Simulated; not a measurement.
**Collinear magnetic orders of EuAl2Si2**

A self-consistent run ends on one state, which hangs on the start. Several orders of EuAl2Si2 are therefore started and their energies compared.

Program: an electronic-structure code. Level of theory: PBE with U = 6 eV on Eu f; plane-wave spin-polarised DFT, collinear, default PAW files, self-consistent single point. Results are calculated unless marked as measured.

In doubt: couplings from runs with rigid moments are approximate, which bears on exchange couplings and what follows from them.

## (1) Set-up

Symmetry: P-3m1, No. 164, trigonal system. The conventional cell has a = 4.181 Å, b = 4.181 Å, c = 7.259 Å, α = 90.00°, β = 90.00°, γ = 120.00°. Nearest to Eu lie 6 Si at 3.07 Å. Nearest to Al lie 4 Si at 2.54 to 2.67 Å. Si has 4 Al at 2.54 to 2.67 Å and 3 Eu at 3.07 Å nearest. Farther neighbours are not listed.

## (2) Run 1 (ferro +)

The first start has every moment pointing the same way.

The input, input.yaml:

```yaml
crystal:
  lattice:
    - [4.181, 0.0, 0.0]
    - [-2.0905, 3.6208522132, 0.0]
    - [0.0, 0.0, 7.259]
  atoms:
    - { symbol: Eu, position: [0.0, 0.0, 0.0], spin: 7.0 }
    - { symbol: Al, position: [0.3333333333, 0.6666666667, 0.6298] }
    - { symbol: Al, position: [0.6666666667, 0.3333333333, 0.3702] }
    - { symbol: Si, position: [0.3333333333, 0.6666666667, 0.2617] }
    - { symbol: Si, position: [0.6666666667, 0.3333333333, 0.7383] }
magnetization:
  spin_polarized: true
kpoints:
  mp_grid: { grid: [12, 12, 6] }
hamiltonian:
  xc: pbe
  hubbard: { sites: [{ species: Eu, l: f, u_eff: 6.0 }] }
scf:
  occupations: { method: fermi_dirac, width: 0.1 }
checkpoint:
  write: ground.run
  compress: false
  write_wavefunctions: false
  write_every: 100000
```

On the command line:

```console
> dft run input.yaml --threads 4 --pin off --max-ram 8192MiB --backend cpu --events-out ev --progress --plain --runs-dir out
```

Numbers of over 12 decimals in the logs are rounded to 6 here.

Log:

```text
Eu: projections on atomic orbitals take those of the free atom [Kr 4d10] 4f7 5s2 5p6 5d0 6s2, of charge +0.00 (hamiltonian.pseudopotentials.projection_atoms); the dataset's partial waves leave at most 1.0e-3 of an orbital's norm unspanned inside its sphere
Al: projections on atomic orbitals take those of the free atom [Ne] 3s2 3p1, of charge +0.00 (hamiltonian.pseudopotentials.projection_atoms); the dataset's partial waves leave at most 3.3e-8 of an orbital's norm unspanned inside its sphere
Si: projections on atomic orbitals take those of the free atom [Ne] 3s2 3p2, of charge +0.00 (hamiltonian.pseudopotentials.projection_atoms); the dataset's partial waves leave at most 6.1e-8 of an orbital's norm unspanned inside its sphere
Engine: dft, aarch64-unknown-linux-gnu
Pseudopotentials: kind: paw
Pseudopotential: Eu, paw, valence charge 17, recommended cutoff 420 eV (normal), Eu.paw
Pseudopotential: Al, paw, valence charge 3, recommended cutoff 420 eV (normal), Al.paw
Pseudopotential: Si, paw, valence charge 4, recommended cutoff 420 eV (normal), Si.paw
Functional definition: PBE
  parameter kappa = 0.804
  parameter beta = 0.066725
  exchange = pbe_x(kappa = kappa, mu = beta*pi^2/3)
  correlation = pbe_c(beta = beta)
Crystal: 5 atoms, lattice volume = 109.892 Å³
Basis set: ecut = 420 eV, 2071 PW (Γ)
Bands: 29, of which v1, the nominal top of the filled ones, is band 16 counted from 1 (15 counted from 0)
Symmetry: 12 space group operations
Space group: P-3m1 (ITA 164), of the structure as read, at distance tolerance 4.8e-5 Å
Magnetic group: BNS 164.85 (UNI 1315), of the structure as read, at distance tolerance 4.8e-5 Å
k-points: 100 of 864
Non-local potential: Eu, projectors of the file, l = 0: 3, l = 1: 2, l = 2: 2, l = 3: 3
Non-local potential: Al, projectors of the file, l = 0: 2, l = 1: 2, l = 2: 1
Non-local potential: Si, projectors of the file, l = 0: 2, l = 1: 2, l = 2: 2
PAW form: soft (Blöchl's): semilocal exchange-correlation on the pseudo side does not see the compensation charge
PAW one-centre angular grid: Eu, 590 points (default); XC on 64 Gauss nodes
PAW one-centre angular grid: Al, 110 points (default); XC on 64 Gauss nodes
PAW one-centre angular grid: Si, 110 points (default); XC on 64 Gauss nodes
Initial density: superposition of atomic densities (chi_scale 0.1, normalization cell, long waves kept (reshape's long-wave potential 0.03 eV rms))
Initial wavefunctions: pseudopotential atomic-orbital guess
Functional: x = pbe(κ = 0.804, μ = 0.219515), c = pbe(β = 0.066725)
SCF iter   1: F=—  HF=-11113.352608 eV  |F-HF|=—  |Δ(HF+E_count)|=         —  Δρ=3.63e-2 (↑3.63e-2 ↓2.55e-2)  dr2=2.60e0  dr2_m=4.70e-1  M=6.968 μB ∫|m|=7.078 μB  β_m=0.30  ethr=3.10e-3  ⟨swp⟩=6.5  Hψ=32136  notcnv=0  defer=105
preconditioner: auto → Kerker (q_TF=auto, 2.209 Å⁻¹)  [metal: Δε(μ)=0.053 eV  Ē_g=8.653 eV  σ=0.100 eV  W_gap=0.13  n_scr=22 (ndim 8)  ℏωp=17.0 eV  f_vac=0.000  D(μ)=0.54/eV (n_scr^D=2)]
spin=Collinear: Kerker preconditioning applied to the charge; magnetization (m = ρ↑ − ρ↓) channel mixes plain (no charge-response kernel on spin).
SCF iter   2: F=—  HF=-11113.565595 eV  |F-HF|=—  |Δ(HF+E_count)|=   2.13e-1  Δρ=2.36e-2 (↑2.36e-2 ↓1.81e-2)  dr2=1.33e0  dr2_m=2.09e-1  M=6.987 μB ∫|m|=7.116 μB  β_m=0.54  ethr=3.10e-3  ⟨swp⟩=3.3  Hψ=11285  notcnv=0
SCF iter   3: F=—  HF=-11114.402504 eV  |F-HF|=—  |Δ(HF+E_count)|=   8.37e-1  Δρ=1.17e-2 (↑1.17e-2 ↓5.51e-3)  dr2=3.60e-1  dr2_m=2.65e-2  M=7.025 μB ∫|m|=7.215 μB  β_m=0.60  ethr=3.10e-3  ⟨swp⟩=3.4  Hψ=15655  notcnv=0  defer=3
SCF iter   4: F=—  HF=-11114.486667 eV  |F-HF|=—  |Δ(HF+E_count)|=   8.42e-2  Δρ=2.34e-3 (↑2.34e-3 ↓2.31e-3)  dr2=2.61e-2  dr2_m=1.97e-3  M=7.027 μB ∫|m|=7.238 μB  β_m=0.70  ethr=1.16e-3  ⟨swp⟩=4.3  Hψ=17712  notcnv=0  defer=6
SCF iter   5: F=—  HF=-11114.497750 eV  |F-HF|=—  |Δ(HF+E_count)|=   1.11e-2  Δρ=1.15e-3 (↑1.15e-3 ↓8.82e-4)  dr2=5.90e-3  dr2_m=2.27e-4  M=7.020 μB ∫|m|=7.222 μB  β_m=0.85  ethr=8.42e-5  ⟨swp⟩=2.2  Hψ=8442  notcnv=0
SCF iter   6: F=—  HF=-11114.504730 eV  |F-HF|=—  |Δ(HF+E_count)|=   6.98e-3  Δρ=1.06e-3 (↑1.06e-3 ↓2.41e-4)  dr2=1.61e-3  dr2_m=2.54e-4  M=7.017 μB ∫|m|=7.216 μB  β_m=0.93  ethr=1.90e-5  ⟨swp⟩=2.2  Hψ=8979  notcnv=0
SCF iter   7: F=—  HF=-11114.505008 eV  |F-HF|=—  |Δ(HF+E_count)|=   2.78e-4  Δρ=1.08e-4 (↑1.08e-4 ↓9.28e-5)  dr2=6.45e-5  dr2_m=4.78e-7  M=7.017 μB ∫|m|=7.219 μB  β_m=0.96  ethr=5.20e-6  ⟨swp⟩=2.4  Hψ=10721  notcnv=0
SCF iter   8: F=—  HF=-11114.505049 eV  |F-HF|=—  |Δ(HF+E_count)|=   4.08e-5  Δρ=8.54e-5 (↑8.54e-5 ↓2.49e-5)  dr2=1.78e-5  dr2_m=1.74e-6  M=7.018 μB ∫|m|=7.220 μB  β_m=0.98  ethr=2.08e-7  ⟨swp⟩=2.2  Hψ=8465  notcnv=0
Initial density: handed on by an earlier stage of this run
iter 1 solved again at ethr=7.49e-8 eV; its pass at ethr=3.23e-6 eV (dr2=2.32e-5 eV) is discarded
SCF iter   1: F=—  HF=-11114.505074 eV  |F-HF|=—  |Δ(HF+E_count)|=         —  Δρ=4.51e-5 (↑4.51e-5 ↓2.42e-5)  dr2=8.32e-6  dr2_m=3.69e-7  M=7.017 μB ∫|m|=7.219 μB  ethr=7.49e-8  ⟨swp⟩=2.3  Hψ=50312  notcnv=0
iteration 1: the SCF starts in the orbital order of the open f shells that the search before it chose, by its bands or by converging an SCF in each of two, with that order's moments; no other order was found more than 0.2 meV higher (one found slightly lower counts as degenerate)
preconditioner: auto → Kerker (q_TF=auto, 2.209 Å⁻¹)  [metal: Δε(μ)=0.055 eV  Ē_g=9.824 eV  σ=0.100 eV  W_gap=0.13  n_scr=22 (ndim 8)  ℏωp=18.1 eV  f_vac=0.000  D(μ)=0.64/eV (n_scr^D=2)]
spin=Collinear: Kerker preconditioning applied to the charge; magnetization (m = ρ↑ − ρ↓) channel mixes plain (no charge-response kernel on spin).
SCF iter   2: F=—  HF=-11114.505085 eV  |F-HF|=—  |Δ(HF+E_count)|=   1.17e-5  Δρ=3.50e-5 (↑3.50e-5 ↓3.00e-5)  dr2=3.62e-5  dr2_m=5.14e-8  M=7.017 μB ∫|m|=7.219 μB  β_m=0.30  ethr=2.68e-8  ⟨swp⟩=2.1  Hψ=8821  notcnv=0
SCF iter   3: F=—  HF=-11114.505083 eV  |F-HF|=—  |Δ(HF+E_count)|=   2.78e-6  Δρ=2.32e-5 (↑2.32e-5 ↓2.29e-5)  dr2=2.29e-5  dr2_m=1.04e-8  M=7.017 μB ∫|m|=7.219 μB  β_m=0.60  ethr=2.68e-8  ⟨swp⟩=1.0  Hψ=5800  notcnv=0
SCF iter   4: F=—  HF=-11114.505079 eV  |F-HF|=—  |Δ(HF+E_count)|=   3.55e-6  Δρ=2.67e-5 (↑2.67e-5 ↓6.62e-6)  dr2=1.70e-6  dr2_m=1.75e-7  M=7.017 μB ∫|m|=7.219 μB  β_m=0.49  ethr=2.68e-8  ⟨swp⟩=1.9  Hψ=6962  notcnv=0
SCF iter   5: F=—  HF=-11114.505078 eV  |F-HF|=—  |Δ(HF+E_count)|=   5.83e-7  Δρ=4.75e-6 (↑4.05e-6 ↓4.75e-6)  dr2=1.58e-7  dr2_m=2.35e-9  M=7.017 μB ∫|m|=7.219 μB  β_m=0.75  ethr=5.49e-9  ⟨swp⟩=2.0  Hψ=7877  notcnv=0
SCF iter   6: F=-11114.505078 eV  HF=-11114.505078 eV  |F-HF|=4.09e-9  |Δ(HF+E_count)|=   2.75e-8  Δρ=1.07e-6 (↑9.81e-7 ↓1.07e-6)  dr2=1.66e-8  dr2_m=3.52e-11  M=7.017 μB ∫|m|=7.219 μB  ethr=3.23e-10  ⟨swp⟩=5.0  Hψ=17599  notcnv=0
SCF 1 converged in 6 iterations: F = -11114.505078 eV  dr2 = 1.66e-8
  greatest PAW one-centre occupation: 1.000 electrons in one spin orbital (limit 2), on the Eu atom at site 0 (counted from 0), in its partial waves of l = 0
SCF converged after 14 iterations (8 of them in the search for the orbital order of the open f shells)
Magnetization: 7.0171 μB (19.0085 up, 11.9915 down)
Absolute magnetization: 7.2193 μB (∫|ρ↑−ρ↓|, with the PAW one-centre terms)
Spin contamination: 0.0436 ħ² per cell (⟨S²⟩ above its minimum at these occupations)
Per-site moments (μB) at R_I (Å): [(6.870906, 1.267101), (-0.00867025, 1.047396), (-0.00867025, 1.047396), (-0.025082, 1.047396), (-0.025082, 1.047396)]
Free energy (F): -11114.505078 eV
Harris-Foulkes:  -11114.505078 eV  (|F-HF|=4.09e-9)
Internal energy: -11114.482516 eV  (E = F + TS)
E sigma→0 (E₀):  -11114.493797 eV
Entropy (-TS):   -0.022563 eV (-4.513 meV/atom)
Fermi energy:    7.936487 eV
--- Per-component energies (eV) ---
  E_band       = -18.409794
  E_kinetic    = 476.432291
  E_local      = -2711.949163  (includes V_loc(G=0)·N_el)
  E_nonlocal   = 549.536193
  E_hartree    = 1139.381231
  E_xc         = -366.503478
  E_vxc        = -353.594761  (∫ρ·V_xc dr)
  E_hubbard    = 0.184424  (on-site DFT+U / exact-exchange correction)
  E_vhub       = -20.513910  (the Hubbard potential's part of the band-sum identity)
  E_paw        = -8350.085595  (= ΣΔE_a)
  E_vpaw       = -237.085036  (= ΣTr[D̂ρ^β])
  E_aug_tail   = 0.000010  (compensation charges beyond the density's cutoff)
  E_ewald      = -1851.478428
  E_smearing   = -0.022563  (= −TS)
  E_closure    = 0.000000  (closes the sum)
  Σ components = -11114.505078   (vs F -11114.505078, Δ=0.00e0)
--- Band table (eV; the first three rows and the last of 200) ---
  k-point 0 ↑: bands = [... 12 lower, 6.0688, 6.1659, 6.5810, 6.5810, 8.1660, 8.4285, 8.4285, 8.7627, ... 9 higher]
  k-point 1 ↑: bands = [... 12 lower, 6.0699, 6.1658, 6.6672, 6.6672, 7.5406, 8.1600, 8.1600, 8.4690, ... 9 higher]
  k-point 2 ↑: bands = [... 12 lower, 6.0721, 6.1658, 6.5743, 6.9013, 6.9013, 7.6898, 7.6898, 8.4355, ... 9 higher]
  k-point 99 ↓: bands = [... 12 lower, 9.4701, 9.4701, 11.2459, 12.2131, 12.7529, 12.7529, 13.2415, 13.6120, ... 9 higher]
Occupation matrices written to <dir>
```

Run time: 22 s. Hardware: 4 threads of Arm Neoverse V2, shared host; peak memory 0.82 GiB; 79 s of CPU time.

Site moment by atom:

| atom | site moment (μB) |
| --- | --- |
| Eu1 | 6.87 |
| Al2 | -0.01 |
| Al3 | -0.01 |
| Si4 | -0.03 |
| Si5 | -0.03 |

The run ends ferromagnetic, with moments up to 6.87 μB.

## (3) Run 2 (antiferro q=(0,1/2,0) +−)

Wavevectors q are in fractions of the reciprocal vectors of the first cell as typed.

Now an order with opposed moments, at the same cutoff and smearing.

This order needs a doubled cell of 10 atoms.

input.yaml, the sections that differ from step 2:

```yaml
crystal:
  lattice:
    - [4.181, 0.0, 0.0]
    - [-4.181, 7.2417044264, 0.0]
    - [0.0, 0.0, 7.259]
  atoms:
    - { symbol: Eu, position: [0.0, 0.0, 0.0], spin: 7.0 }
    - { symbol: Eu, position: [0.0, 0.5, 0.0], spin: -7.0 }
    - { symbol: Al, position: [0.3333333333, 0.3333333334, 0.6298] }
    - { symbol: Al, position: [0.3333333333, 0.8333333333, 0.6298] }
    - { symbol: Al, position: [0.6666666667, 0.1666666666, 0.3702] }
    - { symbol: Al, position: [0.6666666667, 0.6666666666, 0.3702] }
    - { symbol: Si, position: [0.3333333333, 0.3333333334, 0.2617] }
    - { symbol: Si, position: [0.3333333333, 0.8333333333, 0.2617] }
    - { symbol: Si, position: [0.6666666667, 0.1666666666, 0.7383] }
    - { symbol: Si, position: [0.6666666667, 0.6666666666, 0.7383] }
kpoints:
  mp_grid: { grid: [12, 6, 6] }
# magnetization, hamiltonian, scf, checkpoint: as in step 2
```

Log:

```text
[...]
Crystal: 10 atoms, lattice volume = 219.785 Å³
Basis set: ecut = 420 eV, 4225 PW (Γ)
Bands: 53, of which v1, the nominal top of the filled ones, is band 31 counted from 1 (30 counted from 0)
Symmetry: 4 space group operations
[...]
k-points: 134 of 432
[...]
Starting magnetic order: antiferromagnet; a translation exchanges its spin sublattices: spin-degenerate at every k-point
[...]
SCF iter   1: F=—  HF=-22226.650951 eV  |F-HF|=—  |Δ(HF+E_count)|=         —  Δρ=3.15e-2 (↑3.15e-2 ↓3.15e-2)  dr2=5.21e0  dr2_m=9.45e-1  M=0.000 μB ∫|m|=13.997 μB  β_m=0.30  ethr=3.10e-3  ⟨swp⟩=7.1  Hψ=73201  notcnv=0  defer=479
[...]
SCF iter   7: F=-22229.003569 eV  HF=-22229.003569 eV  |F-HF|=1.39e-8  |Δ(HF+E_count)|=   2.79e-8  Δρ=1.67e-6 (↑1.67e-6 ↓1.64e-6)  dr2=2.02e-8  dr2_m=2.00e-9  M=-0.000 μB ∫|m|=14.355 μB  ethr=1.20e-10  ⟨swp⟩=2.1  Hψ=44337  notcnv=0
SCF 1 converged in 7 iterations: F = -22229.003569 eV  dr2 = 2.02e-8
[...]
SCF converged after 15 iterations (8 of them in the search for the orbital order of the open f shells)
Magnetization: -0.0000 μB (31.0000 up, 31.0000 down)
Absolute magnetization: 14.3570 μB (∫|ρ↑−ρ↓|, with the PAW one-centre terms)
[...]
Per-site moments (μB) at R_I (Å): [(6.873244, 1.267101), (-6.873253, 1.267101), (-0.00150815, 1.047396), (0.00150843, 1.047396), (0.00150843, 1.047396), (-0.00150815, 1.047396), (0.00243784, 1.047396), (-0.00243708, 1.047396), (-0.00243708, 1.047396), (0.00243784, 1.047396)]
Free energy (F): -22229.003569 eV
[...]
Internal energy: -22228.958390 eV  (E = F + TS)
E sigma→0 (E₀):  -22228.980979 eV
Entropy (-TS):   -0.045179 eV (-4.518 meV/atom)
Fermi energy:    7.947338 eV
[...]
--- Band table (eV; the first three rows and the last of 268) ---
  k-point 0 ↑: bands = [... 27 lower, 6.6157, 7.6959, 8.1550, 8.2998, 8.3034, 8.8314, 8.9725, 9.7187, ... 18 higher]
  k-point 1 ↑: bands = [... 27 lower, 6.7906, 7.5357, 7.7853, 8.0780, 8.0785, 8.4691, 9.6336, 9.7191, ... 18 higher]
  k-point 2 ↑: bands = [... 27 lower, 6.8988, 7.1050, 7.6590, 7.6600, 7.9691, 8.4504, 9.1175, 9.5440, ... 18 higher]
  k-point 133 ↓: bands = [... 27 lower, 6.2251, 6.2691, 6.6450, 6.9611, 8.9021, 9.0895, 9.1733, 9.4980, ... 18 higher]
Occupation matrices written to <dir>
```

Elapsed: 2.5 min, on 4 threads; peak memory 2.5 GiB.

Site moment by atom:

| atom | site moment (μB) |
| --- | --- |
| Eu1 | 6.87 |
| Eu2 | -6.87 |
| Al3 | 0.00 |
| Al4 | 0.00 |
| Al5 | 0.00 |
| Al6 | 0.00 |
| Si7 | 0.00 |
| Si8 | 0.00 |
| Si9 | 0.00 |
| Si10 | 0.00 |

The run ends antiferromagnetic, with moments up to 6.87 μB, 0.659 meV an atom above the first run in free energy.

## (4) Energies of the orders

Lowest of the starts tried; no proof of the ground state. Ranking, by row:

| typed order | final state | order kept | energy over the lowest (meV an atom) | energy (meV a magnetic atom) | largest moment (μB) | net moment (μB a cell) | atoms |
| --- | --- | --- | --- | --- | --- | --- | --- |
| ferro + | ferromagnetic | yes | 0 | 0 | 6.871 | 7.017 | 5 |
| antiferro q=(0,1/2,0) +- | antiferromagnetic | yes | 0.659 | 3.294 | 6.873 | 0 | 10 |

## (5) Results

| Quantity | Value |
| --- | --- |
| lowest state found | ferromagnetic (typed ferro +) |
| largest site moment in that state | 6.87 μB |
| net moment a cell in that state | 7.02 μB |
| next state | antiferromagnetic, 3.29 meV a magnetic atom higher |

Of the runs that finished, the ferromagnetic state from the start «ferro +» lies lowest, with moments up to 6.87 μB, 3.3 meV a magnetic atom below the next, an antiferromagnetic state. The moments on Eu change by no more than 1 % between the orders, so they keep their size. A coupling run on the lowest state with moments reads a negative rotation (-1.1 meV a cell at q = (0.00, 0.00, -0.50) of its cell, a point of a coarse mesh), so another order, collinear or not, may lie lower; for orders in the ranking the self-consistent energies outweigh this reading.

What this leaves open: Only free energies at a smearing of 0.1 eV are compared; with states at the Fermi level the differences shift at zero width. Only 2 distinct end states were reached, which is no proof of the ground state: further patterns and wavevectors are not in the ranking. The cell is a database entry; whether it is the phase that this substance takes at low temperature was not checked, so the results belong to this structure alone. The 4f shell is half filled, so it carries no orbital moment to first order.

[Logs and program files are shortened in this print: banners, set-up blocks, solver, clock and traceback lines can be left out without a mark of their own.]

[Logs are printed without paths, hosts, clocks, repeated set-up lines and the standing remarks that a program may print on its own settings, such as how far it seeks lower states.]

[Hosts, paths, dates, database ids (printed as entryN), source tags and the programs' standing remarks are cut or masked in the printed files.]

[Where a cell is said to come from a database of computed structures, the database is the Materials Project.]
